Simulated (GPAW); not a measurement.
# Second-order optical response of CdTe

Aim: the second-order susceptibility of CdTe, which has no centre of inversion. The cell comes from an older database entry, whose edges can differ from later determinations, mostly by under a per cent.

Main program and level: GPAW 26.7.0; DFT, LDA, plane-wave PAW (GPAW data sets), scalar-relativistic, independent-particle second-harmonic generation.

The database entry behind the starting cell differs from later determinations by our own check (an axis about 1.1 % short against later determinations), so it need not match the best structure at ambient conditions.

## 1. The structure

Symmetry: F-43m, No. 216, cubic system. The conventional cell has a = 6.410 Å, b = 6.410 Å, c = 6.410 Å, α = 90.00°, β = 90.00°, γ = 90.00°. Nearest to Te lie 4 Cd at 2.78 Å. Nearest to Cd lie 4 Te at 2.78 Å. Farther neighbours and most contacts between anions are not listed.

Coordinates:

```
Te Cd
1.0
     0.00000    3.20500    3.20500
     3.20500    0.00000    3.20500
     3.20500    3.20500    0.00000
Te Cd
1 1
Direct
  0.75000 0.75000 0.75000
  0.00000 0.00000 0.00000
```

## 2. Ground state

First the ground state: is it a metal or has it a gap?

This step: DFT, LDA, plane-wave PAW (GPAW data sets), scalar-relativistic, ground state (GPAW 26.7.0).

The input, gs.py:

```python
from ase import Atoms
from ase.dft.bandgap import bandgap
from gpaw import GPAW, PW, FermiDirac

atoms = Atoms(['Te', 'Cd'],
              cell=[[0.00000000, 3.20500000, 3.20500000],
                    [3.20500000, 0.00000000, 3.20500000],
                    [3.20500000, 3.20500000, 0.00000000]],
              scaled_positions=[[0.75000000, 0.75000000, 0.75000000],
                                [0.00000000, 0.00000000, 0.00000000]],
              pbc=[True, True, True])
atoms.calc = GPAW(mode=PW(450), xc='LDA', kpts={'size': (6, 6, 6), 'gamma': True},
                  occupations=FermiDirac(0.05), maxiter=150, txt='gs.txt')
print('energy (eV)', atoms.get_potential_energy())
print('Fermi level (eV)', atoms.calc.get_fermi_level())
print('valence electrons', atoms.calc.get_number_of_electrons())
print('gap (eV)', bandgap(atoms.calc, output=None)[0])
print('direct gap (eV)', bandgap(atoms.calc, direct=True, output=None)[0])
atoms.calc.write('gs.gpw')
```

Command:

```bash
OMP_NUM_THREADS=1 python gs.py
```

Numbers of over 12 decimals in the logs are rounded to 6 here.

The log of the run:

```text
__  _  _
 | _ |_)|_||  |
 |__||  | ||/\| - 26.7.0

Versions:
  Python: 3.12.14
  ASE:    3.29.0
  Numpy:  2.5.5
  Scipy:  1.18.1
  Libxc:  7.0.0

Input parameters:
  mode=PW(ecut=450.000000),
  kpts=MonkhorstPack(size=(6, 6, 6), gamma=True),
  maxiter=150,
  occupations=Occupations(name='fermi-dirac', width=0.05, fixmagmom=False),
  xc=XC(name='LDA')

Diagonalizing LCAO Hamiltonian
Converting LCAO to pw mode

[...]
|          1 |        -4.573 |     2.000 |
|          2 |        -4.573 |     2.000 |
[...]
|         11 |         8.267 |     0.000 |
|         12 |         8.267 |     0.000 |

Gap: 0.608 eV
Transition (v -> c):
  (s=0, k=0, n=8, [0.00, 0.00, 0.00]) -> (s=0, k=0, n=9, [0.00, 0.00, 0.00])
No difference between direct/indirect transitions

--- standard output ---
energy (eV) -6.296812
Fermi level (eV) 4.109931
valence electrons 18.0
gap (eV) 0.608016
direct gap (eV) 0.608016
[key lines of the parts left out:]
Converged in 8 steps
Free energy:      -6.296825
dipole moment: (-16.657093, -16.657093, -16.657093)  # |e|*Ang
```

Elapsed: 5.4 s, on 1 thread of Arm Neoverse V2, shared host; peak memory 0.14 GiB.

This step gave:

```
energy                 : -6.297 eV
Fermi energy           : 4.110 eV
gap on the k-mesh      : 0.6080 eV
direct gap on the mesh : 0.6080 eV
electrons              : 18
```

There is a gap, 0.61 eV on this mesh (points off the mesh can give less).

## 3. Momentum matrix elements

Second-order sums need momentum matrix elements between all pairs of bands on a mesh that isn't folded by the point group.

This step: DFT, LDA, plane-wave PAW (GPAW data sets), scalar-relativistic, bands at fixed density, momentum matrix elements (GPAW 26.7.0).

The input, nlo.py:

```python
from ase.dft.bandgap import bandgap
from gpaw import GPAW, FermiDirac
from gpaw.nlopt.matrixel import make_nlodata

calc = GPAW('gs.gpw').fixed_density(kpts={'size': (12, 12, 12), 'gamma': True}, nbands=25, convergence={'bands': 19},
                                    occupations=FermiDirac(0.001), symmetry={'point_group': False, 'time_reversal': True}, txt='nlo.txt')
print('gap (eV)', bandgap(calc, output=None)[0])
print('direct gap (eV)', bandgap(calc, direct=True, output=None)[0])
print('top band over the Fermi level (eV)', min(calc.get_eigenvalues(kpt=k)[18] for k in range(len(calc.get_ibz_k_points()))) - calc.get_fermi_level())
calc.write('nlo.gpw', mode='all')
make_nlodata('nlo.gpw', ni=0, nf=19).write('mml.npz')
```

Command:

```bash
OMP_NUM_THREADS=1 python nlo.py
```

The log of the run:

```text
Diagonalizing LCAO Hamiltonian
Converting LCAO to pw mode
convergence criteria:
- Maximum integral of absolute [eigenst]ate change: 4e-08 eV^2 / valence electron
maximum number of iterations: 150

SCF iterations
|iter     |      energy | eigst |  dens |
|iter:   1||             | +2.44 |       |
|iter:   2||             | +0.74 |       |
|iter:   3||             | -0.89 |       |
[...]
|iter:   7||             | -6.28 |       |
|iter:   8||             | -7.31 |       |
|iter:   9||             | -8.00c|       |
SCF steps: 9
  __  _  _
 | _ |_)|_||  |
[...]
Python: 3.12.14
  ASE:    3.29.0
  Numpy:  2.5.5
  Scipy:  1.18.1
  Libxc:  7.0.0

Input parameters:
  mode=PW(ecut=450.000000),
  convergence={'bands': 19},
  gpts=array([24, 24, 24]),
  kpts=MonkhorstPack(size=(12, 12, 12), gamma=True),
  maxiter=150,
  nbands=25,
  occupations=Occupations(name='fermi-dirac', width=0.001, fixmagmom=False),
  parallel={},
  symmetry=Symmetry(point_group=False),
  xc=XC(name='LDA')

--- standard output ---
gap (eV) 0.608016
direct gap (eV) 0.608016
top band over the Fermi level (eV) 9.620716
At least 0.03 GB of memory is required on master.
Calculating momentum matrix elements for spin channel 0.
18.710108s |----------------------------------------| Time: 8.963s
```

The job ended after 7.4 min (1 thread; peak memory 1 GiB).

## 4. Second-harmonic generation

χ(2) couples two photons to one and vanishes in a crystal with a centre of inversion.

This step: DFT, LDA, plane-wave PAW (GPAW data sets), scalar-relativistic, independent-particle second-harmonic generation (GPAW 26.7.0).

The input, shg.py:

```python
import numpy as np
from gpaw.mpi import world
from gpaw.nlopt.basic import NLOData
from gpaw.nlopt.shg import get_shg

nlodata = NLOData.load('mml.npz', comm=world)
w = np.linspace(0.05, 6, 121)
for pol in ['xyz']:
    x = get_shg(nlodata, freqs=w, eta=0.05, pol=pol, eshift=1.0, gauge='lg', out_name=f'shg_{pol}.npy')
    np.savetxt(f'shg_{pol}.txt', np.c_[w, x[1].real * 1e12, x[1].imag * 1e12], fmt='%.5g', header='eV, Re and Im chi(2) in pm/V')
```

Command:

```bash
OMP_NUM_THREADS=1 python shg.py
```

The log of the run:

```text

--- standard output ---
Calculating SHG spectrum (in 1 cores).
Calculation in the lg gauge for element xyz.
At least 86.06 MB of memory is required.
54.844767s |----------------------------------------| Time: 27.075s
```

Run time: 28 s. Hardware: 1 thread; peak memory 0.11 GiB.

Read-outs, printed or worked out from the files:

| Item | Value |
| --- | --- |
| largest chi(2) component at low energy | 149.1 pm/V |
| largest chi(2) at a resonance | 966.2 pm/V |

|χ(2)(−2ω;ω,ω)|, xyz against pump photon energy:

pump photon energy (eV), |χ(2)(−2ω;ω,ω)|, xyz (pm/V) and a bar:
```
     0.25        158 ####
     0.50        197 ######
     0.75        417 #############
     1.00        157 ####
     1.25        151 ####
     1.50        170 #####
     1.75        305 #########
     2.00        421 #############
     2.25        355 ###########
     2.50        315 ##########
     2.75        446 ##############
     3.00        290 #########
     3.25        937 ##############################
     3.50        236 #######
     3.75        163 #####
     4.00         69 ##
     4.25         80 ##
     4.50         83 ##
     4.75         44 #
     5.00         35 
     5.25        136 ####
     5.50         69 ##
     5.75        125 ###
     6.00         21
```

## 5. Outcome

```json
{
 "largest chi(2) component at low energy (second-harmonic generation, xyz, scissors 1 eV)": "149 pm/V"
}
```

What this shows: The largest component at low energy is 149 pm/V with a scissors shift of 1 eV; the highest resonance of the components run reaches 966 pm/V on the program's fine grid, a height that hangs on mesh and broadening. Heights and fine structure depend on the k-mesh and the broadening typed. These are independent-particle sums without local fields or excitons; the scissors shift is typed, and χ(2) falls as the gap grows. Spin-orbit coupling is left out although heavy atoms are present. Besides steps told in other documents, this task had 2 runs with a known fault of program or setting; those not told in a step above aren't shown.

[Machine, clock and banner lines and Python warnings are left out of the logs.]

[Logs are printed without paths, hosts, clocks, repeated set-up lines and the standing remarks that a program may print on its own settings, such as how far it seeks lower states.]

[Hosts, paths, dates, database ids (printed as entryN), source tags and the programs' standing remarks are cut or masked in the printed files.]
